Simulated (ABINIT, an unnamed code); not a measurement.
# Lithium (Im-3m): phonons and their coupling to the electrons, part 3 of 6

Wanted: the coupling constant λ of Lithium (Im-3m) at ambient pressure.

ABINIT 10.8.3; DFT PBE, scalar-relativistic, plane waves, PseudoDojo norm-conserving pseudopotentials.

So far. Step 3 (Relaxation): The volume changes by -5.9 % in this run and stands -5.9 % from the first cell. Step 4 (Ground state): The cell stands at -0.30 GPa: the relaxation ran with a smoothed and higher cutoff, and the difference is a stress of the finite basis. The relaxed cell has a = 3.439 Å (conventional setting).

### 7. Dispersion

anaddb transforms the dynamical matrices to force constants and back along the path; points of the mesh come back as solved, but for the sum rule and, in polar crystals, the LO-TO term at Γ; the rest is interpolation.

anaddb.abi

```
ddb_filepath "all_DDB"
output_file "anaddb.abo"
outdata_prefix "anaddb"
ifcflag 1
ngqpt 6 6 6
nqshft 1
q1shft 0.0 0.0 0.0
asr 1
chneut 0
dipdip 0
dipquad 0
quadquad 0
enunit 0
eivec 0
nph1l 62
qph1l 
    0.0 0.0 0.0 1.0
    0.05 -0.05 0.05 1.0
    0.1 -0.1 0.1 1.0
    0.15 -0.15 0.15 1.0
    0.2 -0.2 0.2 1.0
    0.25 -0.25 0.25 1.0
    0.3 -0.3 0.3 1.0
    0.35 -0.35 0.35 1.0
    0.4 -0.4 0.4 1.0
    0.45 -0.45 0.45 1.0
    0.5 -0.5 0.5 1.0
    0.45 -0.45 0.5 1.0
    0.4 -0.4 0.5 1.0
    0.35 -0.35 0.5 1.0
    0.3 -0.3 0.5 1.0
    0.25 -0.25 0.5 1.0
    0.2 -0.2 0.5 1.0
    0.15 -0.15 0.5 1.0
    0.1 -0.1 0.5 1.0
    0.05 -0.05 0.5 1.0
    0.0 0.0 0.5 1.0
    0.0 0.0 0.45 1.0
    0.0 0.0 0.4 1.0
    0.0 0.0 0.35 1.0
    0.0 0.0 0.3 1.0
    0.0 0.0 0.25 1.0
    0.0 0.0 0.2 1.0
    0.0 0.0 0.15 1.0
    0.0 0.0 0.1 1.0
    0.0 0.0 0.05 1.0
    0.0 0.0 0.0 1.0
    0.025 0.025 0.025 1.0
    0.05 0.05 0.05 1.0
    0.075 0.075 0.075 1.0
    0.1 0.1 0.1 1.0
    0.125 0.125 0.125 1.0
    0.15 0.15 0.15 1.0
    0.175 0.175 0.175 1.0
    0.2 0.2 0.2 1.0
    0.225 0.225 0.225 1.0
    0.25 0.25 0.25 1.0
    0.275 0.175 0.275 1.0
    0.3 0.1 0.3 1.0
    0.325 0.025 0.325 1.0
    0.35 -0.05 0.35 1.0
    0.375 -0.125 0.375 1.0
    0.4 -0.2 0.4 1.0
    0.425 -0.275 0.425 1.0
    0.45 -0.35 0.45 1.0
    0.475 -0.425 0.475 1.0
    0.5 -0.5 0.5 1.0
    0.25 0.25 0.25 1.0
    0.225 0.225 0.275 1.0
    0.2 0.2 0.3 1.0
    0.175 0.175 0.325 1.0
    0.15 0.15 0.35 1.0
    0.125 0.125 0.375 1.0
    0.1 0.1 0.4 1.0
    0.075 0.075 0.425 1.0
    0.05 0.05 0.45 1.0
    0.025 0.025 0.475 1.0
    0.0 0.0 0.5 1.0
```

mrgddb.in

```
all_DDB
merged
16
dfpt_gammao_DDB
dfpt_qo_DS1_DDB
dfpt_qo_DS2_DDB
dfpt_qo_DS3_DDB
dfpt_qo_DS4_DDB
dfpt_qo_DS5_DDB
dfpt_qo_DS6_DDB
dfpt_qo_DS7_DDB
dfpt_qo_DS8_DDB
dfpt_qo_DS9_DDB
dfpt_qo_DS10_DDB
dfpt_qo_DS11_DDB
dfpt_qo_DS12_DDB
dfpt_qo_DS13_DDB
dfpt_qo_DS14_DDB
dfpt_qo_DS15_DDB
```

Run with:

```sh
mrgddb < mrgddb.in > mrgddb.log
OMP_NUM_THREADS=1 anaddb anaddb.abi > anaddb.log
```

Numbers of over 12 decimals in the logs are rounded to 6 here.

anaddb.abo, the main output file:

```text
[banners, grids, parts of the stress and lines that vanish by symmetry left out]
-outvars_anaddb: echo values of input variables ----------------------

 Flags :
[...]
Phonon wavevector (reduced coordinates) :  0.00000  0.00000  0.00000
 Phonon energies in Hartree :
[...]
Phonon frequencies in cm-1    :
-  0.000000E+00  0.000000E+00  0.000000E+00
[...]
Phonon wavevector (reduced coordinates) :  0.05000 -0.05000  0.05000
 Phonon energies in Hartree :
[...]
Phonon frequencies in cm-1    :
-  4.105901E+01  4.105901E+01  4.561291E+01
[...]
Phonon wavevector (reduced coordinates) :  0.10000 -0.10000  0.10000
 Phonon energies in Hartree :
[...]
Phonon frequencies in cm-1    :
-  8.326178E+01  8.326178E+01  9.581655E+01
[...]
Phonon wavevector (reduced coordinates) :  0.15000 -0.15000  0.15000
 Phonon energies in Hartree :
[...]
Phonon frequencies in cm-1    :
-  1.292997E+02  1.292997E+02  1.417241E+02
  Phonon wavevector (reduced coordinates) :  0.20000 -0.20000  0.20000
 Phonon energies in Hartree :
[...]
Phonon frequencies in cm-1    :
-  1.782164E+02  1.782164E+02  1.793155E+02
  Phonon wavevector (reduced coordinates) :  0.25000 -0.25000  0.25000
 Phonon energies in Hartree :
[...]
Phonon frequencies in cm-1    :
-  2.150098E+02  2.242599E+02  2.242599E+02
  Phonon wavevector (reduced coordinates) :  0.30000 -0.30000  0.30000
 Phonon energies in Hartree :
[...]
Phonon frequencies in cm-1    :
-  2.466591E+02  2.627908E+02  2.627908E+02
  Phonon wavevector (reduced coordinates) :  0.35000 -0.35000  0.35000
 Phonon energies in Hartree :
[...]
Phonon frequencies in cm-1    :
-  2.680776E+02  2.928083E+02  2.928083E+02
  Phonon wavevector (reduced coordinates) :  0.40000 -0.40000  0.40000
 Phonon energies in Hartree :
[...]
Phonon frequencies in cm-1    :
-  2.890240E+02  3.140827E+02  3.140827E+02
  Phonon wavevector (reduced coordinates) :  0.45000 -0.45000  0.45000
 Phonon energies in Hartree :
[...]
Phonon frequencies in cm-1    :
-  3.160128E+02  3.261624E+02  3.261624E+02
  Phonon wavevector (reduced coordinates) :  0.50000 -0.50000  0.50000
 Phonon energies in Hartree :
[...]
Phonon frequencies in cm-1    :
-  3.298933E+02  3.298933E+02  3.298933E+02
  Phonon wavevector (reduced coordinates) :  0.45000 -0.45000  0.50000
 Phonon energies in Hartree :
[...]
Phonon frequencies in cm-1    :
-  3.234683E+02  3.270196E+02  3.280470E+02
  Phonon wavevector (reduced coordinates) :  0.40000 -0.40000  0.50000
 Phonon energies in Hartree :
[...]
Phonon frequencies in cm-1    :
-  3.052518E+02  3.200293E+02  3.221918E+02
  Phonon wavevector (reduced coordinates) :  0.35000 -0.35000  0.50000
 Phonon energies in Hartree :
[...]
Phonon frequencies in cm-1    :
-  2.781734E+02  3.119528E+02  3.127944E+02
[...]
Phonon wavevector (reduced coordinates) :  0.17500  0.17500  0.32500
 Phonon energies in Hartree :
[...]
Phonon frequencies in cm-1    :
-  2.161722E+02  2.534169E+02  2.903998E+02
  Phonon wavevector (reduced coordinates) :  0.15000  0.15000  0.35000
 Phonon energies in Hartree :
[...]
Phonon frequencies in cm-1    :
-  1.962878E+02  2.478557E+02  2.977869E+02
  Phonon wavevector (reduced coordinates) :  0.12500  0.12500  0.37500
 Phonon energies in Hartree :
[...]
Phonon frequencies in cm-1    :
-  1.734265E+02  2.402731E+02  3.041096E+02
  Phonon wavevector (reduced coordinates) :  0.10000  0.10000  0.40000
 Phonon energies in Hartree :
[...]
Phonon frequencies in cm-1    :
-  1.477538E+02  2.302066E+02  3.094468E+02
  Phonon wavevector (reduced coordinates) :  0.07500  0.07500  0.42500
 Phonon energies in Hartree :
[...]
Phonon frequencies in cm-1    :
-  1.200291E+02  2.179407E+02  3.138086E+02
  Phonon wavevector (reduced coordinates) :  0.05000  0.05000  0.45000
 Phonon energies in Hartree :
[...]
Phonon frequencies in cm-1    :
-  9.206486E+01  2.051931E+02  3.171082E+02
  Phonon wavevector (reduced coordinates) :  0.02500  0.02500  0.47500
 Phonon energies in Hartree :
[...]
Phonon frequencies in cm-1    :
-  6.811377E+01  1.951514E+02  3.191894E+02
  Phonon wavevector (reduced coordinates) :  0.00000  0.00000  0.50000
 Phonon energies in Hartree :
[...]
Phonon frequencies in cm-1    :
-  5.754648E+01  1.912827E+02  3.199035E+02
-
```

Numbers from this step:

| Property | Result |
| --- | --- |
| lowest frequency on the path | 0 cm⁻¹ |

Anaddb. The phonon branches at the labelled points (cm⁻¹):

```csv
point,branch 1,branch 2,branch 3
Γ,0,0,0
halfway,215,224,224
H,330,330,330
halfway,213,281,309
N,58,191,320
halfway,39,135,226
Γ,0,0,0
halfway,152,152,257
P,261,261,261
halfway,154,292,292
H,330,330,330
jump to P,261,261,261
halfway,173,240,304
N,58,191,320
```

The phonon branches as a text plot (rows in cm⁻¹):

```
    323 |          ****    ****                         ***    **
    309 |         **  *****    *                       *      *
    296 |        **     *                    **     *** *   **
    282 |              * *      *           *  *  **
    268 |       **        *                      *         *
    254 |                                  *   **      *   ***
    241 |       *       *
    227 |     **                 *            *  *            *
    213 |     **         * *              *  *              *
    199 |                   *                     *   *      * **
    186 |    *            *  ***  *         *
    172 |    *                  *        *
    158 |                                  *       * *
    144 |   *                                                 *
    131 |   *                    * *                *
    117 |                         *     * *
    103 |                  *
     89 |  *                       **                          *
     76 |                   *            *
     62 |                    **     *  *                        *
     48 | *                    **    *  *
     34 | *                      **  *
     21 |                          *   *
      7 |*                          ***
         Γ           H       N        Γ         P        H|P    N
```

All branches are real along the path.

### 8. Sums over the zone

Sums over the zone need many more wavevectors than were solved, so the interpolation is sampled on a dense mesh.

anaddb.abi

```
ddb_filepath "all_DDB"
output_file "anaddb.abo"
outdata_prefix "anaddb"
ifcflag 1
ngqpt 6 6 6
nqshft 1
q1shft 0.0 0.0 0.0
asr 1
chneut 0
dipdip 0
dipquad 0
quadquad 0
prtdos 2
ng2qpt 19 19 19
dosdeltae 4.5563e-06
ntemper 11
temperinc 100.0
tempermin 0.0
```

Run with:

```sh
OMP_NUM_THREADS=1 anaddb anaddb.abi > anaddb.log
```

anaddb.abo, the main output file:

```text
-outvars_anaddb: echo values of input variables ----------------------

 Flags :
     ifcflag         1
 Miscellaneous information :
         asr         1
      chneut         0
 Interatomic Force Constants Inputs :
      dipdip         0
     dipquad         0
    quadquad         0
      ifcana         0
      ifcout         0
 Description of grid 1 :
        brav         1
       ngqpt         6         6         6
      nqshft         1
      q1shft
                     0.00000000E+00  0.00000000E+00  0.00000000E+00
 Phonon DOS information :
   dosdeltae  4.55630000E-06
    dossmear  4.55633525E-06
 Description of grid 2 (Fourier interp. or BZ sampling):
      ng2qpt        19        19        19
      ngrids         4
      q2shft         0.00000000E+00  0.00000000E+00  0.00000000E+00

================================================================================

 read the DDB information and perform some checks

  ==== Info on the Cryst% object ====
 Real(R)+Recip(G) space primitive vectors, cartesian coordinates (Bohr,Bohr^-1):
 R(1)= -3.2497135  3.2497135  3.2497135  G(1)=  0.0000000  0.1538597  0.1538597
 R(2)=  3.2497135 -3.2497135  3.2497135  G(2)=  0.1538597  0.0000000  0.1538597
 R(3)=  3.2497135  3.2497135 -3.2497135  G(3)=  0.1538597  0.1538597  0.0000000
 Unit cell volume ucvol=  1.3727619E+02 bohr^3
 Angles (23,13,12)=  1.09471221E+02  1.09471221E+02  1.09471221E+02 degrees
 Time-reversal symmetry is present
 Reduced atomic positions [iatom, xred, symbol]:
    1)    0.0000000  0.0000000  0.0000000  Li

 DDB file with 16 blocks has been read.

================================================================================

 Calculation of the interatomic forces

       Homogeneous q point set in the B.Z.
 Grid q points  :      216
 greater than 80, so only write 20 of them
  1)   0.00000000E+00  0.00000000E+00  0.00000000E+00
  2)   1.66666667E-01  0.00000000E+00  0.00000000E+00
  3)   3.33333333E-01  0.00000000E+00  0.00000000E+00
  4)   5.00000000E-01  0.00000000E+00  0.00000000E+00
  5)  -3.33333333E-01  0.00000000E+00  0.00000000E+00
  6)  -1.66666667E-01  0.00000000E+00  0.00000000E+00
  7)   0.00000000E+00  1.66666667E-01  0.00000000E+00
  8)   1.66666667E-01  1.66666667E-01  0.00000000E+00
  9)   3.33333333E-01  1.66666667E-01  0.00000000E+00
 10)   5.00000000E-01  1.66666667E-01  0.00000000E+00
 11)  -3.33333333E-01  1.66666667E-01  0.00000000E+00
 12)  -1.66666667E-01  1.66666667E-01  0.00000000E+00
 13)   0.00000000E+00  3.33333333E-01  0.00000000E+00
 14)   1.66666667E-01  3.33333333E-01  0.00000000E+00
 15)   3.33333333E-01  3.33333333E-01  0.00000000E+00
 16)   5.00000000E-01  3.33333333E-01  0.00000000E+00
 17)  -3.33333333E-01  3.33333333E-01  0.00000000E+00
 18)  -1.66666667E-01  3.33333333E-01  0.00000000E+00
 19)   0.00000000E+00  5.00000000E-01  0.00000000E+00
 20)   1.66666667E-01  5.00000000E-01  0.00000000E+00

 The interatomic forces have been obtained

================================================================================

 Calculation of phonon density of states

 Average speed of sound partial sums:     0.1942675818E-02 (at units)
-                                   =           4.2500 [km/s]

 Debye frequency from partial sums:     0.1467863221E-02 (Ha)
-                                 =     0.9658076030E+01 (THz)
-Debye temperature from partial sums:     0.4635145449E+03 (K)

 Average speed of sound:     0.5142838041E-03 (at units)
-                      =           1.1251 [km/s]

 Debye frequency from DOS:     0.3885868521E-03 (Ha)
-                        =     0.2556778663E+01 (THz)
-Debye temperature from DOS:     0.1227060229E+03 (K)

-
```

Numbers from this step:

```yaml
share_of_modes_beyond_3i_cm_minus1_on_the_dense_interpolated_mesh: 0
zero_point_energy_per_atom: 39.84 meV
heat_capacity_at_300_k: 22.65 J/(mol atoms K)
vibrational_entropy_at_300_k: 27.65 J/(mol atoms K)
```

Tetrahedra. Table of phonon density of states by wavenumber; read off at these points:

```csv
wavenumber (cm⁻¹),phonon density of states (1/cm⁻¹/cell)
0.0,0
10.0,1.1e-4
20.0,2.7e-4
30.0,6.0e-4
40.0,0.00128
50.0,0.00218
60.0,0.00352
70.0,0.00484
80.0,0.00547
90.0,0.0063
100.0,0.00711
110.0,0.00799
120.0,0.00913
130.0,0.0107
134.0,0.012
140.0,0.0109
150.0,0.00872
160.0,0.00846
170.0,0.00838
180.0,0.00863
190.0,0.00944
200.0,0.0104
210.0,0.0107
220.0,0.0110
230.0,0.0114
240.0,0.0123
250.0,0.0127
260.0,0.0133
270.0,0.0129
280.0,0.0134
290.0,0.0176
300.0,0.0311
302.0,0.0342
310.0,0.0231
320.0,0.00422
330.0,0
```

Harmonic thermodynamic functions per atom, summed over the density of states scaled to three modes an atom; melting is ignored. Thermodynamic functions:

```csv
T (K),F_vib (meV/atom),S (J/mol-atom/K),C_V (J/mol-atom/K)
0,39.84,0,0
50,39.56,1.858,4.221
100,37.26,7.359,12.35
200,23.43,18.9,20.24
300,-0.92,27.65,22.65
400,-33.17,34.32,23.61
500,-71.59,39.64,24.08
600,-115,44.05,24.34
700,-162.7,47.82,24.5
800,-214,51.1,24.6
900,-268.5,54,24.67
1000,-325.8,56.6,24.72
```

At 300 K the heat capacity has reached 91 % of the Dulong-Petit value.

### 9. Levels on a dense mesh

The coupling is a sum over pairs of states at the Fermi level and needs a much denser mesh than the density does.

nscf.abi

```
# bands on a dense mesh
iscf -2
getden_filepath "gso_DEN"
tolwfr 1.0d-16
nbdbuf 2
prtwf 1

# basis, mesh and filling
ecut 33.0
ngkpt 24 24 24
nshiftk 1
shiftk 0.0 0.0 0.0
istwfk *1
occopt 7
tsmear 0.01
nband 6
nstep 100
diemac 1000000.0
prtebands 0
prtgsr 0

# cell and atoms
acell 5.62866892 5.62866892 5.62866892
rprim 
    -0.5773502692 0.5773502692 0.5773502692
    0.5773502692 -0.5773502692 0.5773502692
    0.5773502692 0.5773502692 -0.5773502692
ntypat 1
znucl 3
natom 1
typat 1
xred 
    0.0 0.0 0.0
pp_dirpath "./pseudo"
pseudos "Li.upf"
```

Run with:

```sh
OMP_NUM_THREADS=1 mpirun -n 8 abinit nscf.abi > nscf.log
```

nscf.abo, the main output file:

```text
[banners, grids, parts of the stress and lines that vanish by symmetry left out]
- input  file    -> nscf.abi
- output file    -> nscf.abo
- root for input  files -> nscfi
[...]
Symmetries : space group Im -3 m (#229); Bravais cI (body-center cubic)
[...]
mpw =        1264          nfft =       27000          nkpt =         413
[...]
== DATASET  1 ==================================================================
[...]
cutoff_energies: {ecut:  33.0, pawecutdg:  -1.0, }
[...]
-outvars: echo values of variables after computation
            acell      5.6286689200E+00  5.6286689200E+00  5.6286689200E+00 Bohr
================================================================================
```

(Part 3 of 6 ends here.)

[Host names and launcher messages were left out of these logs when they were recorded.]

[Logs are printed without paths, hosts, clocks, repeated set-up lines and the standing remarks that a program may print on its own settings, such as how far it seeks lower states.]

[Hosts, paths, dates, database ids (printed as entryN), source tags and the programs' standing remarks are cut or masked in the printed files.]
